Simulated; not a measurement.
# Optical response of a layer of H2PdO2 (model structure), part 2 of 2

Wanted: the polarisability per area and the absorbance of a H2PdO2 (model structure) sheet. The structure is a model built here, which may or may not match a known phase.

DFT, PBE, plane-wave PAW, default files, scalar-relativistic, independent-particle optical response without local fields.

So far: Set-up; Relaxation.

## 3. Ground state and bands

First the ground state: is it a metal or has it a gap?

This step: DFT, PBE, plane-wave PAW, default files, scalar-relativistic, ground state.

The cell differs from the one that the last finished run ended in (c 32.102 → 18.720 Å).

Input file input.yaml:

```yaml
crystal:
  lattice:
    - [3.5261227239, -0.0581595272, 0.0]
    - [1.6913832236, 3.0945349869, 0.0]
    - [0.0, 0.0, 18.72]
  atoms:
    - { symbol: Pd, position: [0.331727042, 0.331727042, 0.5] }
    - { symbol: O, position: [0.659060995, 0.659060995, 0.452802436] }
    - { symbol: O, position: [0.004393089, 0.004393089, 0.547197564] }
    - { symbol: H, position: [0.6544841041, 0.6544841041, 0.4006731307] }
    - { symbol: H, position: [1.0089699799, 1.0089699799, 0.5993268693] }
kpoints:
  mp_grid: { grid: [9, 9, 1] }
  band_path:
    path:
      - [0.0, 0.0, 0.0]
      - [0.34128047, -0.34128047, 0.0]
      - [0.65871953, 0.34128047, 0.0]
      - [0.5, 0.5, 0.0]
      - [0.0, 0.0, 0.0]
    npoints: 15
scf:
  occupations: { method: fermi_dirac, width: 0.05 }
  n_extra_bands: 9
hamiltonian:
  xc: pbe
  pseudopotentials: { kind: paw }
output:
  forces: true
  stress: true
  populations: true
  write_bands: true
  write_density: true
  write_potential: true
  elf: true
  volumetric_format: npy
```

On the command line:

```
dft run input.yaml --threads 4 --pin off --max-ram 8192MiB --backend cpu --events-out ev --progress --plain --runs-dir out
```

Numbers of over 12 decimals in the logs are rounded to 6 here.

Log:

```text
[...]
Crystal: 5 atoms, lattice volume = 206.109 Å³
Basis set: ecut = 420 eV, 3983 PW (Γ), exchange–correlation on 48×48×256 points (8 copies of the dense FFT grid, shifted against one another)
Bands: 25, of which v1, the nominal top of the filled ones, is band 16 counted from 1 (15 counted from 0)
Symmetry: 4 space group operations
[...]
k-points: 25 of 81
[...]
SCF iter   1: F=—  HF=-8136.933530 eV  |F-HF|=—  |Δ(HF+E_count)|=         —  Δρ=4.84e-3  dr2=2.32e-2  ethr=1.77e-3  ⟨swp⟩=5.9  Hψ=3167  notcnv=0  defer=9
[...]
SCF iter   7: F=-8136.928019 eV  HF=-8136.928019 eV  |F-HF|=9.25e-8  |Δ(HF+E_count)|=   3.40e-6  Δρ=7.54e-6  dr2=4.66e-8  ethr=3.13e-10  ⟨swp⟩=14.4  Hψ=5065  notcnv=0
SCF 1 converged in 7 iterations: F = -8136.928019 eV  dr2 = 4.66e-8
[...]
NSCF: frozen V_eff on 61 k-points
WARN: The input density's exchange-correlation potential varies sharply where the density is thin. Do not read a vacuum level from v_tot or v_xc, or from such a field of the output density. On a cell that repeats whose density bears no net charge and no dipole along the vacuum's axis use v_es (v_loc + v_h of the components); under efield.dipole_correction with no amplitude use v_es + v_field, which holds any external [...]
SCF converged after 7 iterations
Free energy (F): -8136.928019 eV
[...]
Internal energy: -8136.909118 eV  (E = F + TS)
E sigma→0 (E₀):  -8136.918568 eV
Entropy (-TS):   -0.018901 eV (-3.780 meV/atom)
Fermi energy:    -0.089936 eV
[...]
--- Forces (eV/Å), atoms counted from 1 ---
  atom   1  Pd     0.00000000    -0.00000000     0.00000000
  atom   2  O      0.00744477     0.00433255     0.00407015
  atom   3  O     -0.00744477    -0.00433255    -0.00407015
  atom   4  H     -0.00146141    -0.00085048    -0.00476604
  atom   5  H      0.00146141     0.00085048     0.00476604
  max |Σ_I F_I| component: 1.08e-19 eV/Å
--- Stress (GPa, compression-positive) ---
       -0.005811      -0.007511      -0.005981
       -0.007511       0.002724      -0.003481
       -0.005988      -0.003485       0.007079
  P = ⅓ Tr σ = 0.0013 GPa (0.013 kbar)
--- Band table (eV; the first three rows and the last of 25) ---
  k-point 0: bands = [... 12 lower, -2.2845, -2.2304, -1.8144, 0.5448, 0.6564, 0.8805, 1.3699, 2.4660, ... 5 higher]
  k-point 1: bands = [... 12 lower, -2.1769, -2.1098, -1.8147, 0.2818, 0.6424, 1.0678, 1.6078, 2.6691, ... 5 higher]
  k-point 2: bands = [... 12 lower, -2.0998, -1.9268, -1.8531, -0.2562, 0.5235, 1.7530, 2.1471, 3.2677, ... 5 higher]
  k-point 24: bands = [... 12 lower, -2.2293, -2.0114, -1.8858, -0.7479, 0.0663, 4.4952, 4.8762, 5.4145, ... 5 higher]
--- Löwdin populations: 5 sites ---
  site symbol       q [e]
     0     Pd     16.7232
     1      O      6.8523
     2      O      6.8523
     3      H      0.6148
     4      H      0.6148
  spilling = 0.010704 (of n_electrons = 32.000000)
```

Elapsed: 1.4 s, on 4 threads of AMD EPYC 9B45 (Zen 5), shared host; peak memory 0.61 GiB.

Read-outs, printed or worked out from the files:

* free energy: -8136.9280 eV
* Fermi energy: -0.08994 eV
* electrons: 32
* symmetry operations: 4
* gap on the path: 0 eV

There are states at the Fermi level within the smearing, so the occupations stay smeared and the carriers get a Drude term. The cell is left with forces up to 0.01 eV/Å after its relaxation.

The electronic bands at the labelled points (eV, zero at the Fermi level; # counts the bands kept):

| point | #7 | #8 | #9 | #10 | #11 | #12 | #13 | #14 |
| --- | --- | --- | --- | --- | --- | --- | --- | --- |
| Γ | -2.19 | -2.14 | -1.72 | 0.64 | 0.75 | 0.97 | 1.46 | 2.56 |
| 0.47 of the way | -1.97 | -1.81 | -1.76 | -0.33 | 0.45 | 2.28 | 2.57 | 3.75 |
| X | -2.15 | -1.82 | -1.78 | -0.44 | -0.26 | 5.37 | 5.42 | 6.15 |
| 0.47 of the way | -2.09 | -1.91 | -1.87 | -0.89 | 0.55 | 4.24 | 4.57 | 5.18 |
| A1 | -2.15 | -1.82 | -1.78 | -0.44 | -0.26 | 5.37 | 5.42 | 6.15 |
| 0.47 of the way | -2.15 | -1.91 | -1.76 | -0.57 | -0.01 | 4.79 | 5.10 | 5.66 |
| Y | -2.13 | -1.93 | -1.86 | -0.72 | 0.30 | 4.41 | 4.86 | 5.39 |
| 0.53 of the way | -1.95 | -1.83 | -1.74 | -0.11 | 0.34 | 2.01 | 2.40 | 3.50 |
| Γ | -2.19 | -2.14 | -1.72 | 0.64 | 0.75 | 0.97 | 1.46 | 2.56 |

Valence density in the ca plane at fractional y = 0.004, with atoms of O and H within 0.2 Å of it. It is the smooth field of the valence electrons, not physical close to the nuclei.

Ten steps, logarithmic in the rise over the least value, from '0' (0.0 e/Å³) to '9' (6.3 e/Å³), each cell a mean:
```
00000000000000000000025897531000000000000000
00000000000000000001123554210000000000000000
00000000000000000012333322100000000000000000
00000000000000000123444321000000000000000000
00000000000000000013344321000000000000000000
00000000000000000011233443210000000000000000
00000000000000000001124776420000000000000000
00000000000000000000025998741000000000000000
```
Atoms in or near the plane, at fractional coordinates: O at (0.55, 0.00), H at (0.60, 0.01).

Electrostatic potential energy in the ca plane at fractional y = 0.004, with atoms of O and H within 0.2 Å of it. With pseudopotentials it is smooth inside the atoms' cores, unlike the true potential.

Ten even steps from '0' (-13 eV) to '9' (4 eV), each cell a mean:
```
99999999999999999999997001147899999999999999
99999999999999999999998657888999999999999999
99999999999999999999977899999999999999999999
99999999999999999999754689999999999999999999
99999999999999999999855799999999999999999999
99999999999999999999987789989999999999999999
99999999999999999999998213468899999999999999
99999999999999999999995000027899999999999999
```
Atoms in or near the plane, at fractional coordinates: O at (0.55, 0.00), H at (0.60, 0.01).

## 4. Spectrum

The spectrum is a sum over vertical transitions between filled and empty bands at the fixed density, so many empty bands are needed.

This step: DFT, PBE, plane-wave PAW, default files, scalar-relativistic, independent-particle optical response without local fields.

input.yaml, the sections that differ from step 3:

```yaml
kpoints:
  mp_grid: { grid: [11, 11, 1] }
scf:
  occupations: { method: fermi_dirac, width: 0.05 }
output:
  optics:
    e_range: [0, 20]
    de: 0.05
    sigma: 0.1
    drude_damping: 0.1
    nscf_kmesh: { grid: [16, 16, 1] }
    bands: { spectra_wanted_up_to: 20 }
# crystal, hamiltonian: as in step 3
```

Log:

```text
[...]
Crystal: 5 atoms, lattice volume = 206.109 Å³
Basis set: ecut = 420 eV, 3983 PW (Γ)
Bands: 21, of which v1, the nominal top of the filled ones, is band 16 counted from 1 (15 counted from 0)
Symmetry: 4 space group operations
[...]
k-points: 36 of 121
[...]
SCF iter   1: F=—  HF=-8136.934878 eV  |F-HF|=—  |Δ(HF+E_count)|=         —  Δρ=4.84e-3  dr2=2.36e-2  ethr=1.77e-3  ⟨swp⟩=6.2  Hψ=3870  notcnv=0
[...]
SCF iter  10: F=-8136.929005 eV  HF=-8136.929005 eV  |F-HF|=1.73e-11  |Δ(HF+E_count)|=   1.03e-9  Δρ=3.91e-8  dr2=1.49e-12  ethr=1.00e-12  ⟨swp⟩=5.0  Hψ=2289  notcnv=0
SCF 1 converged in 10 iterations: F = -8136.929005 eV  dr2 = 1.49e-12
[...]
WARN: output.optics: on 15 of the rows wanted, those up to 20.000 eV, the energy-loss function is not bounded in the bands left out, and is left empty along some axis. In full: what the bands over the 95 summed would add to eps1, eps2 and the energy-loss function is held between a lower and an upper bound (10 Lanczos steps). eps1, eps2 and their loss function (loss_summed_bands) are given on every row as the summed b [...]
SCF converged after 10 iterations
Free energy (F): -8136.929005 eV
[...]
Internal energy: -8136.912212 eV  (E = F + TS)
E sigma→0 (E₀):  -8136.920608 eV
Entropy (-TS):   -0.016793 eV (-3.359 meV/atom)
Fermi energy:    -0.082853 eV
[...]
--- Band table (eV; the first three rows and the last of 36) ---
  k-point 0: bands = [... 12 lower, -2.2795, -2.2241, -1.8080, 0.5513, 0.6576, 0.8823, 1.3702, 2.4633, ... 1 higher]
  k-point 1: bands = [... 12 lower, -2.1965, -2.1394, -1.8070, 0.3689, 0.6599, 0.9911, 1.5381, 2.5993, ... 1 higher]
  k-point 2: bands = [... 12 lower, -2.1119, -1.9765, -1.8254, -0.0488, 0.5691, 1.4649, 1.9212, 3.0029, ... 1 higher]
  k-point 35: bands = [... 12 lower, -2.2212, -2.0112, -1.8963, -0.7663, 0.1203, 4.4424, 4.8437, 5.3751, ... 1 higher]
```

It took 22 s on 4 threads; peak memory 1.7 GiB; 83 s of CPU time.

Read-outs, printed or worked out from the files:

```
strongest absorbance peak                           : 4.557 eV
peak absorbance                                     : 7.599 %
bands summed                                        : 95
spectra valid up to                                 : 28.05 eV
program's estimate of the k-sum error in Im epsilon : 0.59 %
electrons in the f-sum                              : 16.65
```

The absorbance of the free sheet has structure finer than the step of the table below, so its rows give means over 0.5 eV, whole bins alone (the curve runs from 0.3 to 20 eV). Peaks (eV: height): E ∥ x 0.40: 5.47, 0.80: 5.59, 4.55: 7.60, 4.90: 7.02, 12.35: 6.29, 14.50: 5.60, 15.85: 5.80; E ∥ y 0.40: 8.30, 2.35: 3.60, 4.40: 6.69, 9.15: 3.68, 12.35: 6.27, 14.50: 5.32, 15.80: 5.43.

Absorbance of the free sheet against photon energy; means over each step:

```csv
photon energy (eV),E ∥ x (%),E ∥ y (%)
1.0,2.84,1.47
1.5,0.346,0.321
2.0,2.61,2.19
2.5,1.43,1.99
3.0,0.378,0.379
3.5,0.611,0.499
4.0,3.96,3.97
4.5,6.84,5.96
5.0,4.74,3.73
5.5,2.06,1.89
6.0,1.83,1.72
6.5,1.52,1.38
7.0,1.18,1.13
7.5,2.17,1.98
8.0,2.95,2.65
8.5,2.65,2.42
9.0,3.22,2.98
9.5,3.44,3.04
10.0,2.34,2.14
10.5,2.95,2.86
11.0,3.90,3.91
11.5,4.26,4.17
12.0,5.25,5.23
12.5,5.90,5.98
13.0,4.21,4.39
13.5,4.20,4.13
14.0,3.95,4.27
14.5,5.06,4.99
15.0,4.54,4.60
15.5,4.97,4.91
16.0,5.36,5.08
16.5,4.76,4.98
17.0,4.43,4.76
17.5,3.87,3.89
18.0,4.06,3.98
18.5,4.40,4.28
19.0,4.45,4.58
19.5,4.60,4.49
```

The Im polarisability per area has structure finer than the step of the table below, so its rows give means over 1 eV, whole bins alone (the curve runs from 0.3 to 20 eV). Peaks (eV: height): E ∥ x 0.8: 11.6; E ∥ y 0.3: 37.0.

The Im polarisability per area by photon energy; means over each step:

```csv
photon energy (eV),E ∥ x (Å),E ∥ y (Å)
1,5.01,3.78
2,1.50,1.48
3,0.269,0.298
4,1.52,1.48
5,1.61,1.26
6,0.491,0.458
7,0.313,0.292
8,0.557,0.503
9,0.569,0.519
10,0.419,0.381
11,0.582,0.577
12,0.718,0.714
13,0.590,0.604
14,0.489,0.507
15,0.532,0.529
16,0.536,0.516
17,0.423,0.452
18,0.367,0.361
19,0.385,0.388
```

Re polarisability per area against photon energy:

| photon energy (eV) | E ∥ x (Å) | E ∥ y (Å) |
| --- | --- | --- |
| 0.5 | -15.8 | -27.4 |
| 1.0 | -8.49 | -7.76 |
| 1.5 | -1.48 | -1.66 |
| 2.0 | 0.0456 | 0.227 |
| 2.5 | -1.19 | -1.64 |
| 3.0 | 0.191 | -0.0780 |
| 3.5 | 0.976 | 0.741 |
| 4.0 | 1.36 | 1.55 |
| 4.5 | 0.405 | -0.248 |
| 5.0 | -1.51 | -1.19 |
| 5.5 | -0.523 | -0.398 |
| 6.0 | -0.140 | -0.110 |
| 6.5 | -0.152 | -0.115 |
| 7.0 | 0.133 | 0.164 |
| 7.5 | 0.351 | 0.333 |
| 8.0 | 0.222 | 0.230 |
| 8.5 | 0.194 | 0.207 |
| 9.0 | 0.300 | 0.339 |
| 9.5 | 0.0901 | 0.121 |
| 10.0 | 0.112 | 0.176 |
| 10.5 | 0.395 | 0.443 |
| 11.0 | 0.286 | 0.351 |
| 11.5 | 0.217 | 0.242 |
| 12.0 | 0.258 | 0.312 |
| 12.5 | -0.0161 | 0.0347 |
| 13.0 | 0.0127 | 0.0143 |
| 13.5 | -0.0436 | -0.0257 |
| 14.0 | 0.0444 | 0.0684 |
| 14.5 | 0.0642 | 0.0454 |
| 15.0 | 0.0225 | 0.0435 |
| 15.5 | 3.0e-4 | -0.0133 |
| 16.0 | -0.0957 | -0.0637 |
| 16.5 | -0.117 | -0.0484 |
| 17.0 | -0.104 | -0.129 |
| 17.5 | -0.101 | -0.0993 |
| 18.0 | 0.0137 | -0.00639 |
| 18.5 | -0.0186 | -0.00332 |
| 19.0 | -0.0263 | -0.0234 |
| 19.5 | 0.0109 | 0.00909 |
| 20.0 | -0.00225 | 0.00983 |

## 5. Summary of results

```
gap on the path           : 0 eV
strongest absorbance peak : 4.56 eV
peak absorbance           : 7.60 %
```

**Reading.** At this level (PBE, independent particles) the H2PdO2 sheet is metallic or nearly so and absorbs 2.5 % of green light at normal incidence (E ∥ x). In the base run the highest peak of the absorbance, the carriers’ rise at the lowest energies apart, is 7.6 % of normally incident light, at 4.56 eV (E ∥ x, up to 20 eV). The carriers' damping of 0.1 eV is typed, not computed; it shapes the response at the lowest energies. The run has no spin polarisation; magnetic order or correlation, untested here, could change the spectrum. In the base run the cell is 18.7 Å high, and the in-plane polarisability is (ε − 1) times that height over 4π; a run in another cell uses its own height. The Fermi-Dirac width of 0.05 eV acts as an electron temperature of 580 K in the carriers' term.

[Logs are printed without paths, hosts, clocks, repeated set-up lines and the standing remarks that a program may print on its own settings, such as how far it seeks lower states.]

[Hosts, paths, dates, database ids (printed as entryN), source tags and the programs' standing remarks are cut or masked in the printed files.]
